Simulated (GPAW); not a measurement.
An input for GPAW 26.7.0 (TaAgO3 (R3c)):

```python
import json
import numpy as np
from gpaw.mpi import world
from gpaw import GPAW

calc = GPAW('gs.gpw').fixed_density(kpts={'size': (6, 6, 6), 'gamma': True},
    nbands=186,
    convergence={'bands': 160},
    update_fermi_level=True,
    txt='nscf.txt')
calc.write('full.gpw', mode='all')
res = {}
kpts = calc.get_ibz_k_points()
res['kpts'] = kpts
res['eigenvalues'] = [calc.get_eigenvalues(kpt=k) for k in range(len(kpts))]
res['n_electrons'] = calc.get_number_of_electrons()

if world.rank == 0:
    with open('result.json', 'w') as f:
        json.dump(res, f, default=lambda x: x.tolist())
```

```sh
mpirun -n 8 gpaw python run.py
```

The stored states that it reads are on a 6×6×6 mesh. Symmetry: R3c, No. 161, trigonal system. The conventional cell has a = 5.528 Å, b = 5.528 Å, c = 13.716 Å, α = 90.00°, β = 90.00°, γ = 120.00°. Nearest to Ta lie 6 O at 1.94 to 2.03 Å. Ag has 3 O at 2.46 Å nearest. Nearest to O lie 2 Ta at 1.94 to 2.03 Å and 1 Ag at 2.46 Å. Farther neighbours and most contacts between anions are not listed.

Question: Estimate wall time and host memory on 8 MPI ranks of Arm Neoverse V1, shared host.

It took 3.7 min; on shared hardware allow 1.8 min to 7.4 min. Peak host memory was 2.8 GiB.

[Paths, hosts, dates, memory and timing lines, banners, echoed tables and standing remarks are left out of the program output.]

[Logs are printed without paths, hosts, clocks, repeated set-up lines and the standing remarks that a program may print on its own settings, such as how far it seeks lower states.]

[Runs of the session that timed out or met a known fault of the program may be left out.]

[Hosts, paths, dates, database ids (printed as entryN), source tags and the programs' standing remarks are cut or masked in the printed files.]
